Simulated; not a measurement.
# V_Ga-H (0) in a 72-atom cell of GaN (P6_3mc)

Aim: the structure, spin and electronic states of V_Ga-H in GaN (P6_3mc) with charge 0. The model is a cell of 72 host atoms with 1 Ga taken out and 1 H put in.

Calculated with an electronic-structure code; plane-wave PAW DFT, r2SCAN; relaxation and single points of a defect supercell.

## 1. The starting structure

The cell holds 72 atoms: 35 Ga, 36 N and 1 H. Its edges and angles: a = 9.550 Å, b = 9.550 Å, c = 10.368 Å, α = 90.0°, β = 90.0°, γ = 120.0°. It derives from GaN (space group P6_3mc). Nearest the centre at fractional (0.444, 0.556, 0.500): H72 at 0.92 Å, N11 at 1.95 Å, N42 at 1.95 Å, N34 at 1.95 Å, N39 at 1.95 Å, Ga44 at 3.18 Å, Ga40 at 3.18 Å, Ga13 at 3.18 Å.

Coordinates:

```xyz
72
Lattice="9.5498 0.0000 0.0000 -4.7749 8.2704 0.0000 0.0000 0.0000 10.3677" Properties=species:S:1:pos:R:3 pbc="T T T"
Ga    1.5916    0.9189    2.5873
Ga    0.0000    1.8379    5.1792
N     1.5916    0.9189    4.5405
N     0.0000    1.8379    1.9486
Ga    1.5916    0.9189    7.7711
Ga    0.0000    1.8379   10.3630
N     1.5916    0.9189    9.7243
N     0.0000    1.8379    7.1324
Ga    0.0000    3.6757    2.5873
Ga   -1.5916    4.5947    5.1792
N     0.0000    3.6757    4.5405
N    -1.5916    4.5947    1.9486
Ga    0.0000    3.6757    7.7711
Ga   -1.5916    4.5947   10.3630
N     0.0000    3.6757    9.7243
N    -1.5916    4.5947    7.1324
Ga   -1.5916    6.4325    2.5873
Ga   -3.1833    7.3515    5.1792
N    -1.5916    6.4325    4.5405
N    -3.1833    7.3515    1.9486
Ga   -1.5916    6.4325    7.7711
Ga   -3.1833    7.3515   10.3630
N    -1.5916    6.4325    9.7243
N    -3.1833    7.3515    7.1324
Ga    4.7749    0.9189    2.5873
Ga    3.1833    1.8379    5.1792
N     4.7749    0.9189    4.5405
N     3.1833    1.8379    1.9486
Ga    4.7749    0.9189    7.7711
Ga    3.1833    1.8379   10.3630
N     4.7749    0.9189    9.7243
N     3.1833    1.8379    7.1324
Ga    3.1833    3.6757    2.5873
N     3.1833    3.6757    4.5405
N     1.5916    4.5947    1.9486
Ga    3.1833    3.6757    7.7711
Ga    1.5916    4.5947   10.3630
N     3.1833    3.6757    9.7243
N     1.5916    4.5947    7.1324
Ga    1.5916    6.4325    2.5873
Ga    0.0000    7.3515    5.1792
N     1.5916    6.4325    4.5405
N     0.0000    7.3515    1.9486
Ga    1.5916    6.4325    7.7711
Ga    0.0000    7.3515   10.3630
N     1.5916    6.4325    9.7243
N     0.0000    7.3515    7.1324
Ga    7.9582    0.9189    2.5873
Ga    6.3665    1.8379    5.1792
N     7.9582    0.9189    4.5405
N     6.3665    1.8379    1.9486
Ga    7.9582    0.9189    7.7711
Ga    6.3665    1.8379   10.3630
N     7.9582    0.9189    9.7243
N     6.3665    1.8379    7.1324
Ga    6.3665    3.6757    2.5873
Ga    4.7749    4.5947    5.1792
N     6.3665    3.6757    4.5405
N     4.7749    4.5947    1.9486
Ga    6.3665    3.6757    7.7711
Ga    4.7749    4.5947   10.3630
N     6.3665    3.6757    9.7243
N     4.7749    4.5947    7.1324
Ga    4.7749    6.4325    2.5873
Ga    3.1833    7.3515    5.1792
N     4.7749    6.4325    4.5405
N     3.1833    7.3515    1.9486
Ga    4.7749    6.4325    7.7711
Ga    3.1833    7.3515   10.3630
N     4.7749    6.4325    9.7243
N     3.1833    7.3515    7.1324
H     1.5916    5.4613    4.8780
```

The host's dielectric constants go in as inputs: (5.83, 5.83, 6.02) for the electrons alone, (10.10, 10.10, 11.19) with the ions, computed on the host (DFPT, PBEsol, on the r2SCAN cell), and a cell off the functional's own equilibrium shifts the ionic part.

The cell's shortest repeat is 9.5 Å.

The run is spin-polarised, with the moment locked to 2 μB.

## 2. Relaxation, r2SCAN

Each atom starts 0.05 Å or so off its site in a random direction: a symmetric start keeps its symmetry, and would miss off-centre moves and Jahn–Teller distortions. Forces are taken at one point at (¼, ¼, ¼). The moment is locked at 2 μB to get this spin state; other moments, where tried, are runs of their own.

q0_M2.relax/input.yaml reads:

```yaml
crystal:
  lattice:
    - [3.18327254, 0.0, 0.0]
    - [-1.59163627, 2.75679489, 0.0]
    - [0.0, 0.0, 5.18383161]
  atoms:
    - { symbol: Ga, position: [0.66666667, 0.33333333, 0.49910624] }
    - { symbol: Ga, position: [0.33333333, 0.66666667, 0.99910624] }
    - { symbol: "N", position: [0.66666667, 0.33333333, 0.87589376] }
    - { symbol: "N", position: [0.33333333, 0.66666667, 0.37589376] }
  supercell: [3, 3, 2]
  defects:
    - { vacancy: 33 }
    - { interstitial: { symbol: H, position: [0.496837, 0.660341, 0.470503] } }
basis:
  ecutwfc: 500
  xc_grid: 2
hamiltonian:
  xc: r2scan
  pseudopotentials: { kind: paw, paw: { folder: soft_1 } }
kpoints:
  mp_grid: { grid: [1, 1, 1], shift: [0.25, 0.25, 0.25] }
magnetization:
  spin_polarized: true
  initial_magnetization: 2
  spin_locking: { lock_magnetization: hard }
scf:
  occupations: { method: fixed }
  max_iter: 80
output:
  forces: true
  charged_corrections:
    epsilon: [5.83, 5.83, 6.02]
    static_epsilon: [10.1, 10.1, 11.19]
    defect_position: [0.444444, 0.555556, 0.499553]
relax:
  f_tol: 0.02
  max_steps: 80
  random_displacement: { amplitude: 0.05, seed: 831 }
checkpoint:
  write: "../q0_M2.relax.run"
  compress: false
  write_wavefunctions: true
  write_every: 100000
```

Launch:

```
> dft run input.yaml --threads 4 --pin off --max-ram 15073MiB --backend cpu --events-out ev --progress --plain --runs-dir out
```

Numbers of over 12 decimals in the logs are rounded to 6 here.

The log of the run:

```text
[... repeated set-up lines and file paths are left out, and long positions are rounded to six places ...]
Warning: This run holds its total moment fixed (magnetization.spin_locking.lock_magnetization: hard) and mixes its density by anderson or broyden (scf.mixing.algorithm, typed or taken by auto). [...]
Engine: dft, aarch64-unknown-linux-gnu
Pseudopotentials: kind: paw
Pseudopotential: Ga, paw, valence charge 13, recommended cutoff 500 eV (meta_gga), soft_1/Ga.paw
Pseudopotential: N, paw, valence charge 5, recommended cutoff 500 eV (meta_gga), soft_1/N.paw
Pseudopotential: H, paw, valence charge 1, recommended cutoff 500 eV (meta_gga), soft_1/H.paw
Functional definition: r2SCAN
  parameter k0 = 0.174
  parameter k1 = 0.065
  parameter a1 = 4.9479
  exchange = r2scan_x(k0 = k0, k1 = k1, a1 = a1)
  correlation = r2scan_c
Crystal: 72 atoms, lattice volume = 818.845 Å³
Basis set: ecut = 500 eV, 20899 PW (Γ), exchange–correlation on 144×144×160 points (8 copies of the dense FFT grid, shifted against one another)
Bands: 391, of which v1, the nominal top of the filled ones, is band 318 counted from 1 (317 counted from 0)
Symmetry: 1 space group operations
k-points: 1
Non-local potential: Ga, projectors of the file, l = 0: 2, l = 1: 2, l = 2: 3, l = 3: 1
Non-local potential: N, projectors of the file, l = 0: 2, l = 1: 2, l = 2: 1
Non-local potential: H, projectors of the file, l = 0: 2, l = 1: 1
PAW form: soft (Blöchl's): semilocal exchange-correlation on the pseudo side does not see the compensation charge
PAW frozen core: Ga, regenerated for the run's functional (the file was generated under x = pbe(κ = 0.804, μ = 0.219515), c = pbe(β = 0.066725))
PAW frozen core: N, regenerated for the run's functional (the file was generated under x = pbe(κ = 0.804, μ = 0.219515), c = pbe(β = 0.066725))
PAW one-centre angular grid: Ga, 590 points (default); XC on 160 Gauss nodes
PAW one-centre angular grid: N, 302 points (default); XC on 160 Gauss nodes
PAW one-centre angular grid: H, 302 points (default); XC on 160 Gauss nodes
Initial density: superposition of atomic densities (chi_scale 0.1, normalization cell, long waves kept (reshape's long-wave potential 0.25 eV rms))
Starting moments: Σ|m| = 2 μB on 72 of 72 sites
Initial wavefunctions: pseudopotential atomic-orbital guess
Functional: x = r2scan, c = r2scan; τ floored in thin density (d = 2e-4 eV/Å³)
SCF iter   1: F=—  HF=-146586.263713 eV  |F-HF|=—  |Δ(HF+E_count)|=         —  Δρ=6.05e-2 (↑5.63e-2 ↓6.05e-2)  dr2=8.79e1  dr2_τ=2.52e0  dr2_m=8.19e-1  M=2.000 μB ∫|m|=2.134 μB  β_m=1.20  ethr=3.10e-3  ⟨swp⟩=4.0  Hψ=2045  notcnv=0  defer=136
preconditioner: auto → Resta (q_TF=auto, 2.616 Å⁻¹)  ε∞=4.4  [insulator: Δε(μ)=0.726 eV  Ē_g=17.807 eV  n_scr=236 (ndim 8)  ℏωp=32.7 eV  f_vac=0.000  ε∞_Penn≈4.4]
spin=Collinear: Resta preconditioning applied to the charge; magnetization (m = ρ↑ − ρ↓) channel mixes plain (no charge-response kernel on spin).
SCF iter   2: F=—  HF=-146572.512732 eV  |F-HF|=—  |Δ(HF+E_count)|=    1.38e1  Δρ=3.71e-2 (↑3.71e-2 ↓3.64e-2)  dr2=3.19e1  dr2_τ=1.29e-1  dr2_m=1.42e-2  M=2.000 μB ∫|m|=2.373 μB  β_m=1.20  ethr=3.10e-3  ⟨swp⟩=2.5  Hψ=1488  notcnv=0  defer=140  κ⁻¹=1.0e0(r=1)
SCF iter   3: F=—  HF=-146569.997374 eV  |F-HF|=—  |Δ(HF+E_count)|=    2.52e0  Δρ=1.74e-2 (↑1.67e-2 ↓1.74e-2)  dr2=5.35e0  dr2_τ=3.28e-2  dr2_m=1.19e-2  M=2.000 μB ∫|m|=2.416 μB  β_m=1.20  ethr=3.10e-3  ⟨swp⟩=2.0  Hψ=1159  notcnv=0  defer=140  κ⁻¹=8.5e-2(r=2)
SCF iter   4: F=—  HF=-146569.974909 eV  |F-HF|=—  |Δ(HF+E_count)|=   2.25e-2  Δρ=9.45e-3 (↑9.45e-3 ↓9.39e-3)  dr2=1.68e0  dr2_τ=1.61e-2  dr2_m=7.35e-3  M=2.000 μB ∫|m|=2.364 μB  β_m=1.20  ethr=8.41e-4  ⟨swp⟩=2.0  Hψ=761  notcnv=0  defer=139  κ⁻¹=1.3e-2(r=3)
SCF iter   5: F=—  HF=-146569.877206 eV  |F-HF|=—  |Δ(HF+E_count)|=   9.77e-2  Δρ=2.76e-3 (↑2.76e-3 ↓2.76e-3)  dr2=2.35e-1  dr2_τ=2.08e-3  dr2_m=2.55e-3  M=2.000 μB ∫|m|=2.343 μB  β_m=1.20  ethr=2.64e-4  ⟨swp⟩=2.0  Hψ=1230  notcnv=0  defer=142  κ⁻¹=2.0e-3(r=4)
SCF iter   6: F=—  HF=-146569.908951 eV  |F-HF|=—  |Δ(HF+E_count)|=   3.17e-2  Δρ=2.08e-3 (↑1.77e-3 ↓2.08e-3)  dr2=6.07e-2  dr2_τ=9.77e-4  dr2_m=3.35e-3  M=2.000 μB ∫|m|=2.362 μB  β_m=1.20  ethr=3.69e-5  ⟨swp⟩=2.5  Hψ=1229  notcnv=0  defer=142  κ⁻¹=9.4e-4(r=5)
SCF iter   7: F=—  HF=-146569.932135 eV  |F-HF|=—  |Δ(HF+E_count)|=   2.32e-2  Δρ=1.70e-3 (↑1.41e-3 ↓1.70e-3)  dr2=4.60e-2  dr2_τ=4.25e-4  dr2_m=1.95e-3  M=2.000 μB ∫|m|=2.359 μB  β_m=1.20  ethr=9.54e-6  ⟨swp⟩=2.5  Hψ=1232  notcnv=0  defer=142  κ⁻¹=1.8e-4(r=6)
SCF iter   8: F=—  HF=-146569.941631 eV  |F-HF|=—  |Δ(HF+E_count)|=   9.50e-3  Δρ=9.97e-4 (↑9.69e-4 ↓9.97e-4)  dr2=1.45e-2  dr2_τ=1.25e-4  dr2_m=3.05e-4  M=2.000 μB ∫|m|=2.353 μB  β_m=1.20  ethr=7.24e-6  ⟨swp⟩=3.0  Hψ=1256  notcnv=0  defer=142  κ⁻¹=4.9e-5(r=7)
SCF iter   9: F=—  HF=-146569.949211 eV  |F-HF|=—  |Δ(HF+E_count)|=   7.58e-3  Δρ=5.58e-4 (↑4.61e-4 ↓5.58e-4)  dr2=4.45e-3  dr2_τ=6.08e-5  dr2_m=2.95e-4  M=2.000 μB ∫|m|=2.363 μB  β_m=1.20  ethr=2.29e-6  ⟨swp⟩=2.0  Hψ=1331  notcnv=0  defer=142  κ⁻¹=2.4e-5(r=8)
SCF iter  10: F=—  HF=-146569.950536 eV  |F-HF|=—  |Δ(HF+E_count)|=   1.33e-3  Δρ=1.84e-4 (↑1.57e-4 ↓1.84e-4)  dr2=6.44e-4  dr2_τ=7.54e-6  dr2_m=2.19e-5  M=2.000 μB ∫|m|=2.360 μB  β_m=1.20  ethr=7.00e-7  ⟨swp⟩=2.0  Hψ=1296  notcnv=0  defer=138  κ⁻¹=2.9e-5(r=8)
SCF iter  11: F=—  HF=-146569.950557 eV  |F-HF|=—  |Δ(HF+E_count)|=   2.09e-5  Δρ=6.70e-5 (↑6.14e-5 ↓6.70e-5)  dr2=6.56e-5  dr2_τ=1.29e-6  dr2_m=2.65e-6  M=2.000 μB ∫|m|=2.358 μB  β_m=1.20  ethr=1.01e-7  ⟨swp⟩=2.0  Hψ=1250  notcnv=0  defer=142  κ⁻¹=5.7e-5(r=8)
SCF iter  12: F=—  HF=-146569.950640 eV  |F-HF|=—  |Δ(HF+E_count)|=   8.28e-5  Δρ=4.92e-5 (↑4.54e-5 ↓4.92e-5)  dr2=2.96e-5  dr2_τ=3.59e-7  dr2_m=5.69e-7  M=2.000 μB ∫|m|=2.358 μB  β_m=1.20  ethr=1.03e-8  ⟨swp⟩=2.0  Hψ=1226  notcnv=0  defer=142  κ⁻¹=7.8e-6(r=8)
SCF iter  13: F=—  HF=-146569.950718 eV  |F-HF|=—  |Δ(HF+E_count)|=   7.81e-5  Δρ=2.57e-5 (↑2.57e-5 ↓2.47e-5)  dr2=9.30e-6  dr2_τ=9.73e-8  dr2_m=1.12e-7  M=2.000 μB ∫|m|=2.358 μB  β_m=1.20  ethr=1.57e-9  ⟨swp⟩=1.5  Hψ=2153  notcnv=0  κ⁻¹=1.6e-5(r=8)
SCF iter  14: F=-146569.950742 eV  HF=-146569.950742 eV  |F-HF|=3.07e-7  |Δ(HF+E_count)|=   2.38e-5  Δρ=1.26e-5 (↑1.09e-5 ↓1.26e-5)  dr2=3.02e-6  dr2_τ=1.76e-8  dr2_m=4.20e-8  M=2.000 μB ∫|m|=2.358 μB  ethr=1.46e-9  ⟨swp⟩=3.0  Hψ=2062  notcnv=0
SCF 1 converged in 14 iterations: F = -146569.950742 eV  dr2 = 3.02e-6
  greatest PAW one-centre occupation: 0.994 electrons in one spin orbital (limit 2), on the Ga atom at site 35 (counted from 0), in its partial waves of l = 2
[...]
SCF iter   2: F=—  HF=-146572.226627 eV  |F-HF|=—  |Δ(HF+E_count)|=   2.76e-4  Δρ=1.69e-4 (↑1.01e-4 ↓1.69e-4)  dr2=6.58e-4  dr2_τ=2.11e-6  dr2_m=1.94e-5  M=2.000 μB ∫|m|=2.383 μB  β_m=1.20  ethr=8.99e-8  ⟨swp⟩=2.0  Hψ=1422  notcnv=0  defer=132  κ⁻¹=1.0e0(r=1)
SCF iter   3: F=—  HF=-146572.226578 eV  |F-HF|=—  |Δ(HF+E_count)|=   4.89e-5  Δρ=1.14e-4 (↑8.88e-5 ↓1.14e-4)  dr2=3.70e-4  dr2_τ=7.63e-7  dr2_m=3.68e-6  M=2.000 μB ∫|m|=2.383 μB  β_m=1.20  ethr=8.99e-8  ⟨swp⟩=2.0  Hψ=1217  notcnv=0  defer=132  κ⁻¹=3.2e-1(r=2)
SCF iter   4: F=—  HF=-146572.226555 eV  |F-HF|=—  |Δ(HF+E_count)|=   2.38e-5  Δρ=7.76e-5 (↑4.21e-5 ↓7.76e-5)  dr2=6.77e-5  dr2_τ=1.61e-6  dr2_m=1.00e-5  M=2.000 μB ∫|m|=2.383 μB  β_m=1.20  ethr=5.82e-8  ⟨swp⟩=2.0  Hψ=1217  notcnv=0  defer=132  κ⁻¹=6.5e-3(r=3)
SCF iter   5: F=—  HF=-146572.227084 eV  |F-HF|=—  |Δ(HF+E_count)|=   5.30e-4  Δρ=3.35e-5 (↑3.12e-5 ↓3.35e-5)  dr2=1.29e-5  dr2_τ=6.35e-8  dr2_m=9.58e-8  M=2.000 μB ∫|m|=2.383 μB  β_m=1.20  ethr=1.06e-8  ⟨swp⟩=2.5  Hψ=1254  notcnv=0  defer=132  κ⁻¹=1.6e-3(r=4)
SCF iter   6: F=—  HF=-146572.227086 eV  |F-HF|=—  |Δ(HF+E_count)|=   1.46e-6  Δρ=1.07e-5 (↑1.07e-5 ↓9.35e-6)  dr2=1.72e-6  dr2_τ=2.06e-8  dr2_m=4.52e-8  M=2.000 μB ∫|m|=2.383 μB  β_m=1.20  ethr=2.02e-9  ⟨swp⟩=2.0  Hψ=1250  notcnv=0  defer=132  κ⁻¹=7.4e-4(r=5)
SCF iter   7: F=—  HF=-146572.227087 eV  |F-HF|=—  |Δ(HF+E_count)|=   9.25e-7  Δρ=5.36e-6 (↑5.03e-6 ↓5.36e-6)  dr2=6.88e-7  dr2_τ=7.10e-9  dr2_m=2.04e-8  M=2.000 μB ∫|m|=2.383 μB  β_m=1.20  ethr=2.70e-10  ⟨swp⟩=2.0  Hψ=1218  notcnv=0  defer=132  κ⁻¹=4.0e-4(r=6)
SCF iter   8: F=—  HF=-146572.227087 eV  |F-HF|=—  |Δ(HF+E_count)|=   2.09e-7  Δρ=3.76e-6 (↑3.33e-6 ↓3.76e-6)  dr2=4.04e-7  dr2_τ=3.10e-9  dr2_m=7.90e-9  M=2.000 μB ∫|m|=2.383 μB  β_m=1.20  ethr=1.08e-10  ⟨swp⟩=2.0  Hψ=1251  notcnv=0  defer=132  κ⁻¹=1.0e-4(r=7)
SCF iter   9: F=—  HF=-146572.227087 eV  |F-HF|=—  |Δ(HF+E_count)|=   1.46e-7  Δρ=2.17e-6 (↑1.61e-6 ↓2.17e-6)  dr2=9.87e-8  dr2_τ=1.43e-9  dr2_m=6.35e-9  M=2.000 μB ∫|m|=2.383 μB  β_m=1.20  ethr=1.57e-11  ⟨swp⟩=2.0  Hψ=2444  notcnv=0  κ⁻¹=1.4e-5(r=8)
SCF iter  10: F=-146572.227087 eV  HF=-146572.227087 eV  |F-HF|=4.57e-9  |Δ(HF+E_count)|=   1.85e-8  Δρ=1.23e-6 (↑9.48e-7 ↓1.23e-6)  dr2=3.47e-8  dr2_τ=2.45e-10  dr2_m=9.93e-10  M=2.000 μB ∫|m|=2.383 μB  ethr=1.55e-11  ⟨swp⟩=3.0  Hψ=2026  notcnv=0
SCF 6 converged in 10 iterations: F = -146572.227087 eV  dr2 = 3.47e-8
relax step   6: F+E_penalty+E_count = -146572.22708693 eV  Δ(F+E_penalty+E_count) = -2.166e-4 eV  max|allowed force component| = 1.190e-2 eV/Å  Δτ_max = 0.0023 Å  (10 SCF iters, accepted)
NSCF: frozen V_eff on 1 k-points
the band table was solved once a step of the walk had ended and its energy, with any forces and stress, was formed, with the checks that follow a solve (2977 applications of the Hamiltonian). They found nothing against the state; [...]
iter 1 solved again at ethr=5.47e-12 eV; its pass at ethr=3.10e-3 eV (dr2=3.48e-8 eV) is discarded
SCF iter   1: F=—  HF=-146572.227087 eV  |F-HF|=—  |Δ(HF+E_count)|=         —  Δρ=1.23e-6 (↑9.48e-7 ↓1.23e-6)  dr2=3.47e-8  dr2_τ=2.45e-10  dr2_m=9.94e-10  M=2.000 μB ∫|m|=2.383 μB  β_m=1.20  ethr=5.47e-12  ⟨swp⟩=2.0  Hψ=2805  notcnv=0
SCF iter   2: F=-146572.227087 eV  HF=-146572.227087 eV  |F-HF|=1.16e-10  |Δ(HF+E_count)|=   2.36e-9  Δρ=7.81e-7 (↑6.90e-7 ↓7.81e-7)  dr2=1.86e-8  dr2_τ=8.31e-11  dr2_m=1.35e-10  M=2.000 μB ∫|m|=2.383 μB  ethr=5.45e-12  ⟨swp⟩=3.0  Hψ=1428  notcnv=0
SCF 7 converged in 2 iterations: F = -146572.227087 eV  dr2 = 1.86e-8
NSCF: frozen V_eff on 1 k-points
the band table was solved once a step of the walk had ended and its energy, with any forces and stress, was formed, with the checks that follow a solve (2231 applications of the Hamiltonian). They found nothing against the state; [...]
SCF converged after 2 iterations
Stability not checked: this state was not tested for a lower state beside it, because the mixer in use, unlike msr1, does not test its closes by its own steps (another_mixer; see scf.mixing.algorithm and scf.lower_state_search)
Magnetization: 2.0000 μB (319.0000 up, 317.0000 down)
Absolute magnetization: 2.3863 μB (∫|ρ↑−ρ↓|, with the PAW one-centre terms)
Spin contamination: 0.0224 ħ² per cell (⟨S²⟩ above its minimum at these occupations)
Per-site moments (μB) at R_I (Å): [(8.12774299381131e-6, 0.801415), (0.000145835, 0.781008), (0.00182801, 0.798248), [... 69 left out ...]
Free energy (F): -146572.227087 eV
Harris-Foulkes:  -146572.227087 eV  (|F-HF|=1.16e-10)
Internal energy: -146572.227087 eV  (E = F + TS)
E sigma→0 (E₀):  -146572.227087 eV
Fermi energy:    9.128878 (↑ 8.842730, ↓ 9.128878) eV
--- Per-component energies (eV) ---
  E_band       = -704.220884
  E_kinetic    = 8553.552460
  E_local      = -51462.650746  (includes V_loc(G=0)·N_el)
  E_nonlocal   = -1818.356141
  E_hartree    = 32295.388791
  E_xc         = -4120.751545
  E_vxc        = -4994.103854  (∫ρ·V_xc dr)
  E_paw        = -75080.209716  (= ΣΔE_a)
  E_vpaw       = -15846.409351  (= ΣTr[D̂ρ^β])
  E_aug_tail   = 0.000730  (compensation charges beyond the density's cutoff)
  E_vtau       = 272.969251  (kinetic-family band-sum trace: ∫τ·v_τ [+ j·A + Jᵃ·Aᵃ] dr)
  E_ewald      = -54915.279300
  E_core_change = -23.921620  (= ΣΔE_core)
  E_smearing   = -0.000000  (= −TS)
  E_closure    = 0.000000  (closes the sum)
  Σ components = -146572.227087   (vs F -146572.227087, Δ=0.00e0)
--- Forces (eV/Å), atoms counted from 1 ---
  atom   1  Ga    -0.00209419     0.00041276     0.00004593
  atom   2  Ga    -0.00314326     0.01051369    -0.00617441
  [... 6 atoms left out ...]
  atom   9  Ga    -0.00645088    -0.00294135     0.01205787
  [... 1 atom left out ...]
  atom  11  N      0.00480759     0.00176335     0.00222588
  [... 1 atom left out ...]
  atom  13  Ga    -0.00323603    -0.00017183     0.00046402
  [... 19 atoms left out ...]
  atom  33  Ga    -0.00428607     0.00165140    -0.00850809
  atom  34  N      0.00243024    -0.00163370    -0.00051034
  [... 4 atoms left out ...]
  atom  39  N     -0.00110103    -0.00048467     0.00148423
  atom  40  Ga     0.00038819    -0.00086175    -0.00238099
  [... 1 atom left out ...]
  atom  42  N      0.00236178     0.00384772    -0.00003129
  [... 1 atom left out ...]
  atom  44  Ga    -0.00126445     0.00530680     0.00323579
  [... 27 atoms left out ...]
  atom  72  H     -0.00350474    -0.00360308    -0.00067570
  max |Σ_I F_I| component: 1.03e-2 eV/Å
--- Band table (eV) ---
  k-point 0 ↑: bands = ["-7.5481", "-7.3541", "-7.2385", "-7.2054", [... 383 left out ...] "18.3324", "18.4348", "18.6011", "18.6990"]
  k-point 0 ↓: bands = ["-7.5186", "-7.3313", "-7.2060", "-7.1239", [... 383 left out ...] "18.3766", "18.4797", "18.6282", "18.7284"]
--- Relaxed structure (6 steps of the walk, 6 accepted, 0 SCFs on fresh bases) ---
  F+E_penalty+E_count = -146572.22708693 eV   max|allowed force component| = 1.190e-2 eV/Å
  atoms:
    - { symbol: Ga, position: [0.222331, 0.111270, 0.249458] }
    - { symbol: Ga, position: [0.112753, 0.224562, 0.499196] }
    [... 6 atoms left out ...]
    - { symbol: Ga, position: [0.224020, 0.445022, 0.251996] }
    [... 1 atom left out ...]
    - { symbol: N, position: [0.210271, 0.438829, 0.435497] }
    [... 1 atom left out ...]
    - { symbol: Ga, position: [0.217850, 0.441872, 0.748170] }
    [... 19 atoms left out ...]
    - { symbol: Ga, position: [0.555175, 0.444855, 0.248317] }
    - { symbol: N, position: [0.565260, 0.434992, 0.432713] }
    [... 4 atoms left out ...]
    - { symbol: N, position: [0.444107, 0.555224, 0.707928] }
    - { symbol: Ga, position: [0.555525, 0.777286, 0.246971] }
    [... 1 atom left out ...]
    - { symbol: N, position: [0.558253, 0.784339, 0.435685] }
    [... 1 atom left out ...]
    - { symbol: Ga, position: [0.557551, 0.781857, 0.749438] }
    [... 27 atoms left out ...]
    - { symbol: H, position: [0.496035, 0.665907, 0.465529] }
```

The job ended after 7.4 min (4 threads of Arm Neoverse V2, shared host; peak memory 4.8 GiB).

Step by step:

```csv
step,energy less that of the first step (eV),largest force component (eV/Å)
1,0.0000,1.9653
2,-1.7744,1.1133
3,-2.2620,0.5072
4,-2.2687,0.1315
5,-2.2761,0.0232
6,-2.2763,0.0119
```

The atoms that moved most (Å, from the sites as typed, ahead of the random displacement):

```csv
atom,dx,dy,dz,length
N39,-0.001,-0.004,0.207,0.207
N34,0.139,-0.080,-0.055,0.169
N11,-0.087,-0.048,-0.026,0.102
H72,-0.033,0.044,-0.052,0.076
N42,-0.005,0.053,-0.024,0.058
Ga13,-0.029,-0.023,-0.015,0.039
Ga36,0.029,-0.022,-0.011,0.038
Ga44,0.000,0.032,-0.001,0.032
```

The largest force component ends at 0.0119 eV/Å, within the tolerance of 0.02 eV/Å. The energy fell by 2.28 eV, counted from the randomly displaced start.

Neighbours of the ideal centre at the end:

```csv
atom,distance (Å)
H72,0.979
N42,2.005
N11,2.047
N34,2.113
N39,2.160
Ga9,3.148
Ga10,3.159
Ga2,3.164
Ga57,3.180
Ga26,3.180
Ga33,3.184
Ga13,3.187
Ga36,3.189
Ga65,3.195
Ga44,3.196
Ga40,3.197
```

Neighbours of the added atoms: H72: N42 1.03, Ga40 2.45, Ga41 2.46 Å.

[end of part 1 of 2]

[Logs are printed without paths, hosts, clocks, repeated set-up lines and the standing remarks that a program may print on its own settings, such as how far it seeks lower states.]

[Hosts, paths, dates, database ids (printed as entryN), source tags and the programs' standing remarks are cut or masked in the printed files.]

[A defect's name tells the site on which it was built; relaxed atoms can leave that site.]

[For some hosts the program warned that the k-mesh of the response run may be too coarse for force constants and the static dielectric constant; such warnings are not shown here.]
